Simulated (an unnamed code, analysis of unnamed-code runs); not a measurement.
# BaZrO3 (I4/mcm), nudged elastic band: H transfer from O to O (q = +1)

Wanted: path and barrier of a jump of H in BaZrO3 (I4/mcm) at charge +1. The case: H transfer from O to O, in a cell of 20 host atoms with 1 H put in.

Method: plane-wave PAW DFT, PBEsol; nudged elastic band between two relaxed defect structures at fixed charge in a uniform background, in the unnamed code.

Report form: the programs' logs are mostly left out.

**1. The starting structure**

The cell holds 21 atoms: 4 Ba, 4 Zr, 12 O and 1 H. Its edges and angles: a = 5.897 Å, b = 5.897 Å, c = 8.380 Å, α = 90.0°, β = 90.0°, γ = 90.0°. It derives from BaZrO3 (space group I4/mcm). Nearest the centre at fractional (0.511, 0.250, 0.500): H21 at 0.49 Å, O17 at 1.40 Å, Zr6 at 1.48 Å, O16 at 1.56 Å, O10 at 2.56 Å, Ba4 at 2.56 Å, Ba2 at 2.56 Å, O12 at 2.56 Å. The cell carries charge +1.

The cell's shortest repeat is 5.9 Å.

**2. Relaxation of the start point, charge +1**

The ends come first: from an unrelaxed start the top is counted from too high an energy, and the barrier comes out too low. Small random displacements break the symmetry of the ideal sites, so that the defect can distort if it gains by it. The charge of +1 is set by the electron count, and a uniform background keeps the cell neutral.

qp1_c20k8s.start/input.yaml reads:

```yaml
crystal:
  lattice:
    - [5.89717351, 0.0, 0.0]
    - [0.0, 5.89717351, 0.0]
    - [0.0, 0.0, 8.38025348]
  atoms:
    - { symbol: Ba, position: [0.0, 0.5, 0.25] }
    - { symbol: Ba, position: [0.5, 0.0, 0.75] }
    - { symbol: Ba, position: [0.0, 0.5, 0.75] }
    - { symbol: Ba, position: [0.5, 0.0, 0.25] }
    - { symbol: Zr, position: [0.0, 0.0, 0.0] }
    - { symbol: Zr, position: [0.5, 0.5, 0.5] }
    - { symbol: Zr, position: [0.0, 0.0, 0.5] }
    - { symbol: Zr, position: [0.5, 0.5, 0.0] }
    - { symbol: O, position: [0.0, 0.0, 0.75] }
    - { symbol: O, position: [0.5, 0.5, 0.25] }
    - { symbol: O, position: [0.0, 0.0, 0.25] }
    - { symbol: O, position: [0.5, 0.5, 0.75] }
    - { symbol: O, position: [0.22605345, 0.72605345, 0.5] }
    - { symbol: O, position: [0.72605345, 0.22605345, 0.0] }
    - { symbol: O, position: [0.27394655, 0.77394655, 0.0] }
    - { symbol: O, position: [0.77394655, 0.27394655, 0.5] }
    - { symbol: O, position: [0.27394655, 0.22605345, 0.5] }
    - { symbol: O, position: [0.77394655, 0.72605345, 0.0] }
    - { symbol: O, position: [0.22605345, 0.27394655, 0.0] }
    - { symbol: O, position: [0.72605345, 0.77394655, 0.5] }
    - { symbol: H, position: [0.592828, 0.253496, 0.5] }
total_charge: 1
basis:
  ecutwfc: 420
  xc_grid: 2
hamiltonian:
  xc: pbesol
kpoints:
  mp_grid: { grid: [2, 2, 2], shift: [0.5, 0.5, 0.5] }
scf:
  occupations: { method: fixed }
  max_iter: 150
output:
  forces: true
relax:
  f_tol: 0.02
  max_steps: 70
  random_displacement: { amplitude: 0.03, seed: 5720 }
```

Run with:

```console
> dft run input.yaml --threads 32 --pin off --max-ram 84787MiB --backend cuda --events-out ev --progress --plain --runs-dir out --max-vram 78GiB
```

It took 4.4 s on 1 × NVIDIA GB200 with 32 threads of Arm Neoverse V2, shared host; peak memory 1.1 GiB.

The steps of the relaxation:

```
step  energy less that of the first step (eV)  largest force component (eV/Å)
   1                                   0.0000                         10.1126
   2                                  -2.2356                          2.2492
   3                                  -2.7236                          1.1811
   4                                  -2.8770                          0.5822
   5                                  -2.9137                          0.3691
   6                                  -2.9313                          0.2795
   7                                  -2.9403                          0.0255
   8                                  -2.9403                          0.0260
   9                                  -2.9404                          0.0240
  10                                  -2.9407                          0.0214
  11                                  -2.9408                          0.0019
```

The atoms that moved most (Å, from the sites as typed, ahead of the random displacement, the mean shift of all atoms taken out):

```
atom      dx      dy      dz  length
 H21   0.360  -0.542   0.000   0.651
 O20  -0.126   0.176   0.000   0.216
 O13  -0.169  -0.124   0.000   0.210
 Zr6  -0.077   0.164   0.000   0.181
 O17   0.131  -0.081   0.000   0.154
 Ba4  -0.021   0.024  -0.146   0.150
 Ba2  -0.021   0.024   0.146   0.150
 O18  -0.094   0.106   0.000   0.142
```

Neighbours of H21 at the end:

```
atom  distance (Å)
 O16         0.992
 O17         2.131
 O20         2.131
 Zr6         2.373
 Zr7         2.373
 Ba4         2.598
 Ba2         2.598
 O10         3.060
 O12         3.060
 O11         3.060
  O9         3.061
```

Numbers from this step:

| Property | Result |
| --- | --- |
| free energy | -46759.0907 eV |
| r.m.s. move of the farther half of the atoms | 0.08347 Å |
| largest move from the ideal geometry of this structure, a common shift of the far atoms taken out | 0.6768 Å |

The relaxation gained 2.941 eV and ended with a largest force component of 0.0019 eV/Å.

**3. Relaxation of the end point, charge +1**

The end point is relaxed in the same cell and settings, so that the two energies compare. Atoms more than 3.2 Å from the middle of the hop start where the first relaxation left them, the nearer ones on or close to their ideal places, with small random displacements.

qp1_c20k8s.end/input.yaml reads:

```yaml
crystal:
  lattice:
    - [5.89717351, 0.0, 0.0]
    - [0.0, 5.89717351, 0.0]
    - [0.0, 0.0, 8.38025348]
  atoms:
    - { symbol: Ba, position: [-0.00250833, 0.49810801, 0.23883068] }
    - { symbol: Ba, position: [0.5, 0.0, 0.75] }
    - { symbol: Ba, position: [-0.00251084, 0.49810292, 0.76116438] }
    - { symbol: Ba, position: [0.5, 0.0, 0.25] }
    - { symbol: Zr, position: [-0.00036766, -0.00033008, -1.07e-06] }
    - { symbol: Zr, position: [0.5, 0.5, 0.5] }
    - { symbol: Zr, position: [0.0228669, -0.00962883, 0.49999868] }
    - { symbol: Zr, position: [0.49906016, 0.50023728, -1.64e-06] }
    - { symbol: O, position: [0.00371501, 0.0013006, 0.74833923] }
    - { symbol: O, position: [0.5, 0.5, 0.25] }
    - { symbol: O, position: [0.0037184, 0.00127759, 0.25166128] }
    - { symbol: O, position: [0.5, 0.5, 0.75] }
    - { symbol: O, position: [0.2001676, 0.70078226, 0.50000613] }
    - { symbol: O, position: [0.7391887, 0.23979366, 9.13e-06] }
    - { symbol: O, position: [0.25978363, 0.76039003, -5.86e-06] }
    - { symbol: O, position: [0.77394655, 0.27394655, 0.5] }
    - { symbol: O, position: [0.27394655, 0.22605345, 0.5] }
    - { symbol: O, position: [0.76076727, 0.73975299, -1.06e-06] }
    - { symbol: O, position: [0.23915366, 0.261367, 4.93e-06] }
    - { symbol: O, position: [0.72605345, 0.77394655, 0.5] }
    - { symbol: H, position: [0.428438, 0.246504, 0.5] }
total_charge: 1
basis:
  ecutwfc: 420
  xc_grid: 2
hamiltonian:
  xc: pbesol
kpoints:
  mp_grid: { grid: [2, 2, 2], shift: [0.5, 0.5, 0.5] }
scf:
  occupations: { method: fixed }
  max_iter: 150
output:
  forces: true
relax:
  f_tol: 0.02
  max_steps: 70
  random_displacement: { amplitude: 0.01, seed: 5720 }
```

Elapsed: 5.5 s, on 1 × NVIDIA GB200 with 32 threads; peak memory 1.1 GiB.

The steps of the relaxation:

```
step  energy less that of the first step (eV)  largest force component (eV/Å)
   1                                   0.0000                          9.5601
   2                                  -2.2877                          3.0521
   3                                  -2.8713                          1.0180
   4                                  -3.0412                          0.5782
   5                                  -3.0730                          0.4588
   6                                  -3.0893                          0.1617
   7                                  -3.1035                          0.1577
   8                                  -3.1034                          0.5260
   9                                  -3.1035                          0.1574
  10                                  -3.1034                          0.5248
  11                                  -3.1122                          0.2495
  12                                  -3.1168                          0.0203
  13                                  -3.1168                          0.0203
  14                                  -3.1170                          0.0139
```

Relaxation steps 8, 10 were tried and not accepted.

The atoms that moved most (Å, from the sites as typed, ahead of the random displacement, the mean shift of all atoms taken out):

```
atom      dx      dy      dz  length
 H21  -0.053  -0.936   0.000   0.937
 O20  -0.217   0.255   0.000   0.335
 Zr7  -0.244   0.054   0.000   0.250
 Ba2   0.030   0.007   0.217   0.219
 Ba4   0.030   0.007  -0.217   0.219
 O17   0.162  -0.123  -0.001   0.203
 O16   0.106   0.167   0.000   0.198
 Zr6   0.041   0.148   0.000   0.153
```

Neighbours of H21 at the end:

```
atom  distance (Å)
 O17         0.982
 O20         2.254
 Ba2         2.421
 Ba4         2.422
 O16         2.535
 O13         2.541
 Zr6         2.630
 Zr7         2.634
```

This step gave:

```yaml
free_energy: -46759.0070 eV
r_m_s_move_of_the_farther_half_of_the_atoms: 0.08872 Å
largest_move_from_the_ideal_geometry_of_this_structure_a_common_shift_of_the_far_atoms_taken_out: 0.9622 Å
```

The relaxation gained 3.117 eV and ended with a largest force component of 0.014 eV/Å. The end lies 0.084 eV above the start.

**4. Nudged elastic band, charge +1**

3 movable images are laid between the ends on a pair-potential path, which keeps atoms from colliding in the first guess. Each image feels the true force across the path and a spring force along it. The highest image is set to climb to the top of the path.

This step: plane-wave PAW DFT, PBEsol; nudged elastic band between two relaxed defect structures at fixed charge in a uniform background.

qp1_c20k8s.neb/input.yaml reads:

```yaml
crystal:
  lattice:
    - [5.89717351, 0.0, 0.0]
    - [0.0, 5.89717351, 0.0]
    - [0.0, 0.0, 8.38025348]
  atoms:
    - { symbol: Ba, position: [-0.00412627, 0.50187789, 0.23858845] }
    - { symbol: Ba, position: [0.49755986, 0.00355611, 0.76722259] }
    - { symbol: Ba, position: [-0.00412878, 0.5018728, 0.76092214] }
    - { symbol: Ba, position: [0.49755917, 0.00354798, 0.23228653] }
    - { symbol: Zr, position: [-0.0019856, 0.0034398, -0.0002433] }
    - { symbol: Zr, position: [0.4881358, 0.52725381, 0.49975641] }
    - { symbol: Zr, position: [0.02124896, -0.00585895, 0.49975645] }
    - { symbol: Zr, position: [0.49744222, 0.50400717, -0.00024387] }
    - { symbol: O, position: [0.00209707, 0.00507048, 0.748097] }
    - { symbol: O, position: [0.49904787, 0.50810634, 0.25141894] }
    - { symbol: O, position: [0.00210046, 0.00504748, 0.25141905] }
    - { symbol: O, position: [0.49905951, 0.50808312, 0.74809756] }
    - { symbol: O, position: [0.19854966, 0.70455214, 0.4997639] }
    - { symbol: O, position: [0.73757076, 0.24356355, -0.0002331] }
    - { symbol: O, position: [0.25816569, 0.76415991, -0.00024809] }
    - { symbol: O, position: [0.77404864, 0.28004887, 0.49975099] }
    - { symbol: O, position: [0.29732421, 0.21182188, 0.49975404] }
    - { symbol: O, position: [0.75914933, 0.74352288, -0.00024329] }
    - { symbol: O, position: [0.23753572, 0.26513689, -0.00023731] }
    - { symbol: O, position: [0.70584607, 0.80329453, 0.4997624] }
    - { symbol: H, position: [0.65503204, 0.16108411, 0.4997458] }
total_charge: 1
basis:
  ecutwfc: 420
  xc_grid: 2
hamiltonian:
  xc: pbesol
kpoints:
  mp_grid: { grid: [2, 2, 2], shift: [0.5, 0.5, 0.5] }
scf:
  occupations: { method: fixed }
  max_iter: 150
output:
  forces: true
neb:
  images: 3
  f_tol: 0.04
  climbing: true
  initial_path: idpp
  max_iterations: 45
  order_check: false
  final_atoms:
    - { symbol: Ba, position: [0.00046417, 0.50205188, 0.24216566] }
    - { symbol: Ba, position: [0.50157959, 0.00087198, 0.77568078] }
    - { symbol: Ba, position: [0.00048351, 0.50204095, 0.7573447] }
    - { symbol: Ba, position: [0.50155238, 0.00089804, 0.22385222] }
    - { symbol: Zr, position: [-0.00019604, 0.00334882, -0.00024297] }
    - { symbol: Zr, position: [0.50336434, 0.52471258, 0.49975778] }
    - { symbol: Zr, position: [-0.02202737, -0.00076094, 0.49976236] }
    - { symbol: Zr, position: [0.49917164, 0.50266341, -0.00024791] }
    - { symbol: O, position: [-0.00516572, 0.00586922, 0.748332] }
    - { symbol: O, position: [0.49678927, 0.50784178, 0.25117907] }
    - { symbol: O, position: [-0.00518268, 0.00583419, 0.2511752] }
    - { symbol: O, position: [0.49675478, 0.50782231, 0.74832704] }
    - { symbol: O, position: [0.20063065, 0.71422895, 0.49975436] }
    - { symbol: O, position: [0.73901493, 0.24434226, -0.0002368] }
    - { symbol: O, position: [0.25816906, 0.76352441, -0.00023441] }
    - { symbol: O, position: [0.78835158, 0.30189025, 0.49975916] }
    - { symbol: O, position: [0.29781228, 0.20488588, 0.49967853] }
    - { symbol: O, position: [0.75557082, 0.74698527, -0.00024733] }
    - { symbol: O, position: [0.2414909, 0.26103845, -0.00023048] }
    - { symbol: O, position: [0.68569457, 0.81693188, 0.49976069] }
    - { symbol: H, position: [0.41579376, 0.08749134, 0.49981498] }
```

It took 14 s on 1 × NVIDIA GB200 with 32 threads; peak memory 1.3 GiB.

Images along the path:

```
image  path (Å)  energy (eV)     H21: x, y, z (Å)
    0     0.000       0.0000  3.863, 0.950, 4.188
    1     0.478       0.0805  3.513, 1.017, 4.188
    2     0.955       0.3076  3.087, 1.044, 4.189
    3     1.516       0.1266  2.749, 0.868, 4.189
    4     2.078       0.0837  2.452, 0.516, 4.189
```

Read from the output:

* free energy: -46758.7831 eV
* barrier forward: 0.3076 eV
* barrier backward: 0.2239 eV
* end less start: 0.08370 eV
* hop length: 1.476 Å

Track of the atom that was set to move:

```
image  x (Å)  y (Å)  z (Å)  nearest neighbour  distance (Å)
    0  3.863   0.95  4.188                  O         0.992
    1  3.513  1.017  4.188                  O         1.011
    2  3.087  1.044  4.189                  O         1.225
    3  2.749  0.868  4.189                  O         0.995
    4  2.452  0.516  4.189                  O         0.982
```

The band met its tolerance of 0.04 eV/Å after 15 iterations, with image 2 on top (the start counts as 0). H21, which moves farthest between the ends, has 1 O at 0.99 Å nearest at the start and 2 O at 1.23 to 1.26 Å at the top.

**5. What came out**

```json
{
  "barrier forward": "0.31 eV",
  "barrier backward": "0.22 eV",
  "end less start": "0.08 eV",
  "hop length": "1.48 Å",
  "band iterations, as the log counts them": "15"
}
```

In words: The top of the band lies 0.31 eV above the start and 0.22 eV above the end. For hydrogen, zero-point energy and tunnelling change the rate much, so no rate follows from this barrier alone. The order of the top as a saddle was not checked for all atoms, so a bent path could be lower. No image-charge correction is applied; it largely cancels along a path if the charge stays localised alike. Limits: periodic copies of the defect are only 5.9 Å apart; spin–orbit coupling, which can matter with heavy atoms, is left out.

[Logs are printed without paths, hosts, clocks, repeated set-up lines and the standing remarks that a program may print on its own settings, such as how far it seeks lower states.]

[Hosts, paths, dates, database ids (printed as entryN), source tags and the programs' standing remarks are cut or masked in the printed files.]
